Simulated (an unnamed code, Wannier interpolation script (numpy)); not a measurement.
# ZrTi: cost and accuracy of the Hall conductivities, part 2 of 2

Cheaper and tighter settings are run for ZrTi. Which results move, and what do they cost?

unnamed code; PBE, plane waves, spinors with spin–orbit coupling; Wannier interpolation.

So far. Step 8 (Self-consistent run, the unnamed code): The run, held to time reversal, converged; its Fermi energy lies at 13.62 eV on this program's zero. Step 8 (Self-consistent run, the unnamed code): Against the run before, the free energy moves by 0.47 meV an atom.

### 9. Wannier functions

Level of this step: PBE plane-wave DFT on spinors with spin-orbit coupling, PAW potentials; Wannier functions (unnamed code).

The Wannier step is made anew for this run.

Trial orbitals: Zr 5s, Zr 5p, Zr 4d, Ti 4s, Ti 4p and Ti 3d (36 spinor functions). The windows are counted from the Fermi energy of the run before: outer to 33.4 eV above it, frozen to 4.0 eV.

Contents of input.yaml:

```yaml
crystal:
  lattice:
    - [3.111935, 0.0, 0.0]
    - [0.0, 3.111935, 0.0]
    - [0.0, 0.0, 4.197765]
  atoms:
    - { symbol: Zr, position: [0.5, 0.5, 0.5] }
    - { symbol: Ti, position: [0.0, 0.0, 0.0] }
kpoints:
  mp_grid: { grid: [9, 9, 6] }
scf:
  occupations: { method: fermi_dirac, width: 0.05 }
  n_extra_bands: 30
  max_iter: 120
hamiltonian:
  xc: pbe
magnetization:
  noncollinear: true
  spin_orbit: true
checkpoint:
  read: ck
output:
  wannier:
    kmesh: [6, 6, 4]
    projections:
      - { species: Zr, l: s, shell: 5 }
      - { species: Zr, l: p, shell: 5 }
      - { species: Zr, l: d, shell: 4 }
      - { species: Ti, l: s, shell: 4 }
      - { species: Ti, l: p, shell: 4 }
      - { species: Ti, l: d, shell: 3 }
    seedname: w
    disentanglement: { window: [7.7, 47.02], frozen_window: [7.7, 17.62] }
```

The run is started by

```
> dft run input.yaml --threads 4 --pin off --max-ram 9216MiB --backend cpu --events-out ev --progress --plain --runs-dir out
```

Numbers of over 12 decimals in the logs are rounded to 6 here.

Output:

```text
[...]
Crystal: 2 atoms, lattice volume = 40.652 Å³
Basis set: ecut = 420 eV, 799 PW (Γ)
Bands: 54, of which v1, the nominal top of the filled ones, is band 24 counted from 1 (23 counted from 0)
Symmetry: 16 space group operations + 16 with time reversal
[...]
k-points: 60 of 486
Projection manifold: j_resolved (fully-relativistic pseudo-atomic orbitals)
[...]
k-point 0: bands = [... 20 lower, 11.5603, 11.5603, 14.3183, 14.3183, 14.3457, 14.3457, 14.7540, 14.7540, ... 26 higher]
  k-point 1: bands = [... 20 lower, 11.7169, 11.7169, 14.4435, 14.4435, 14.4490, 14.4490, 14.4920, 14.4920, ... 26 higher]
  k-point 2: bands = [... 20 lower, 12.1654, 12.1654, 13.7457, 13.7457, 14.8105, 14.8105, 14.8495, 14.8495, ... 26 higher]
  k-point 59: bands = [... 20 lower, 12.6836, 12.6836, 12.7808, 12.7808, 13.3981, 13.3981, 13.5070, 13.5070, ... 26 higher]
[key lines of the parts left out:]
SCF converged after 3 iterations
Magnetization: |M| = 0.0000 μB,  M = (+0.0000, +0.0000, +0.0000) μB
Free energy (F): -6684.266381 eV
Fermi energy:    13.619734 eV
```

The job ended after 38 s (4 threads of Intel Xeon Platinum 8488C (Sapphire Rapids), shared host; peak memory 1.3 GiB).

The run wrote the overlaps, projections and energies for the next step.

### 10. Sums over the zone

The script again builds its own model from the overlaps and sums it.

Contents of berry.in:

```
seed = w
model = projections
fermi_energy = 13.61974
temperature = 100
threads = 4
electrons = 8
meshes = 24 24 16  48 48 32  72 72 48
reduce_mesh = true
outer_window = 7.7 46.68
frozen_window = 7.7 17.62
subspace_iterations = 15
spread_steps = 150
start = atomic
broadening = 0.05
bands_file = bands.tsv
path = 0 0 0  0 0.5 0  0.5 0.5 0  0 0 0  0 0 0.5  0 0.5 0.5
check_window = 1.5
```

The run is started by

```
> python berry.py berry.in
```

Output:

```text
Wannier interpolation of Berry-phase quantities

 bands 88, functions 36, k-points 144 (6 6 4), neighbours 6
 states in the outer window: 62 to 70; frozen: 16 to 22
 subspace: Omega_I = 38.4132 A^2 after 15 iterations; least singular value of the projections 6.08e-02; spread descent 50 steps; share on the trial orbitals 0.9898
 total spread 62.7622 A^2
   n      centre (A)                     spread (A^2)
   1    1.5560    1.5560    2.0989     2.0731
   2    1.5560    1.5560    2.0989     2.0731
   3    1.5560    1.5560    2.0989     2.8925
   4    1.5560    1.5560    2.0989     2.8925
   5    1.5560    1.5560    2.0989     2.9564
   6    1.5560    1.5560    2.0989     2.9564
[...]
sums are averaged over 32 operations of the point group (16 with time reversal)
 Fermi level of the model for 8 electrons at 100 K: 13.6105 eV (-9 meV from the typed one)

 bands on the path within 1.5 eV of the Fermi level: miss against the run's own, r.m.s. 7.1 meV, largest 42 meV (1160 levels)
 model ready after 28 s

 anomalous Hall conductivity at the Fermi level (S/cm)
   mesh            T = 0: yz          zx          xy    |  T: yz          zx          xy       seconds   points summed
   24   24   16          0.0         0.0         0.0  |         0.0         0.0         0.0      11.1      9216
   48   48   32          0.0         0.0         0.0  |         0.0         0.0         0.0      12.0     10800
   72   72   48          0.0         0.0         0.0  |         0.0         0.0         0.0      32.7     28224
 mesh 24 24 16: spin Hall z:xy x:yz y:zx     -46.7     125.3     118.3; orbital    3323.9    3338.5    3328.9; Nernst   0.000   0.000   0.000
 mesh 48 48 32: spin Hall z:xy x:yz y:zx     -39.0     131.3     126.6; orbital    3317.3    3360.7    3325.2; Nernst   0.000   0.000   0.000
 mesh 72 72 48: spin Hall z:xy x:yz y:zx     -53.8     140.4     136.5; orbital    3313.1    3434.4    3323.1; Nernst   0.000   0.000   0.000
 largest part removed by the averaging on the shifted mesh 24 24 16 (noise of model and mesh): ahc 0, shc 74, ohc 399

 at the Fermi level, T = 100 K: states below 8.001, density of states 3.668 /eV a cell
[...]
plasma energies xx yy zz (eV):    5.761    5.761    5.270
[...]
spin Hall conductivity ((hbar/e) S/cm); rows current, columns field
   x         0.0        0.0        0.0
             0.0        0.0      140.4
             0.0     -136.5        0.0
   y         0.0        0.0     -140.4
             0.0        0.0        0.0
           136.5        0.0        0.0
   z         0.0      -53.8        0.0
            53.8        0.0        0.0
             0.0        0.0        0.0
 orbital (atom-centred) Hall conductivity ((hbar/e) S/cm); rows current, columns field
   x         0.0        0.0        0.0
             0.0        0.0     3434.4
             0.0    -3323.1        0.0
   y         0.0        0.0    -3434.4
             0.0        0.0        0.0
          3323.1        0.0        0.0
   z         0.0     3313.1        0.0
         -3313.1        0.0        0.0
             0.0        0.0        0.0
[...]
done after 84 s
```

Run time: 85 s. Hardware: 4 threads; peak memory 0.56 GiB; 4.4 min of CPU time.

The model follows the run's bands within 1.5 eV of the Fermi energy to 7.1 meV r.m.s. and 42 meV at worst, inside the 50 and 400 meV that were set as limits.

On the meshes from coarse to fine the spin Hall component z:xy at 100 K reads -47, -39 and -54 (hbar/e) S/cm. The last step changes it by about 28 %, so the sum is not converged.

### 11. Side by side

```
                             run  spin Hall conductivity ((hbar/e) S/cm)  miss along the path near the Fermi energy, r.m.s. (eV)  core-minutes
420 eV, SCF 7×7×5, Wannier 5×5×3                                     -44                                                  0.0275           7.3
420 eV, SCF 9×9×6, Wannier 6×6×4                                     -54                                                 0.00709           8.9
```

The runs together, line z:xy. Table of spin Hall conductivity, z:xy by shift of the Fermi energy, zero at the neutral filling; values in (hbar/e) S/cm:

```
shift of the Fermi energy (eV)  420 eV, SCF 7×7×5, Wannier 5×5×3  420 eV, SCF 9×9×6, Wannier 6×6×4
                         -1.50                              80.4                                83
                         -1.40                                97                              99.7
                         -1.30                               242                               214
                         -1.20                               915                               934
                         -1.10                               113                               146
                         -1.00                              39.2                              51.5
                         -0.90                              40.7                                37
                         -0.80                              43.5                              51.8
                         -0.65                              56.2                              50.2
                         -0.55                              -8.6                             -14.3
                         -0.45                              -155                              -173
                         -0.35                             -54.2                             -79.2
                         -0.25                              38.8                               7.7
                         -0.15                               8.1                             -22.5
                         -0.05                             -40.1                             -49.5
                          0.00                               -44                             -53.8
                          0.05                             -41.4                             -49.2
                          0.15                             -21.1                             -37.6
                          0.25                              -2.9                               -18
                          0.35                              55.2                              66.7
                          0.45                             -22.3                              13.1
                          0.55                              -152                              -111
                          0.65                              -339                              -340
                          0.80                              -377                              -438
                          0.90                              -405                              -404
                          1.00                              -553                              -474
                          1.10                              -533                              -508
                          1.20                              -519                              -474
                          1.30                              -170                              -278
                          1.40                             -30.7                              -117
                          1.50                              -170                              -118
```

### 12. Summary of results

| Property | Result |
| --- | --- |
| spin Hall conductivity z:xy, 420 eV, SCF 7×7×5, Wannier 5×5×3 | -44 (hbar/e) S/cm, in doubt |
| spin Hall conductivity z:xy, 420 eV, SCF 9×9×6, Wannier 6×6×4 | -54 (hbar/e) S/cm, in doubt |

In words: Runs whose values don't stand are left out. From the first to the last of the runs compared the spin Hall conductivity goes from -44 to -54 (hbar/e) S/cm, at 1.2 times the cost; the last two runs differ by about 10, less than the last mesh step of their own sums (15), so at the Fermi energy no effect of these settings is shown. In doubt for 420 eV, SCF 7×7×5, Wannier 5×5×3: the spin Hall value (not converged in the mesh; on the coarsest mesh the averaging over the point group removed a part that isn't small against it). In doubt for 420 eV, SCF 9×9×6, Wannier 6×6×4: the spin Hall value (not converged in the mesh; on the coarsest mesh the averaging over the point group removed a part that isn't small against it). Only the intrinsic part is computed; wherever there are carriers, scattering adds side-jump and skew parts of either sign. The cell comes from a database of computed structures and need not be a phase that has been made.

[Logs and program files are shortened in this print: banners, set-up blocks, solver, clock and traceback lines can be left out without a mark of their own.]

[Logs are printed without paths, hosts, clocks, repeated set-up lines and the standing remarks that a program may print on its own settings, such as how far it seeks lower states.]

[Hosts, paths, dates, database ids (printed as entryN), source tags and the programs' standing remarks are cut or masked in the printed files.]

[Where a cell is said to come from a database of computed structures, the database is the Materials Project.]

[Lattice constants of own cells that a recipe calls measured were typed without a cited source.]
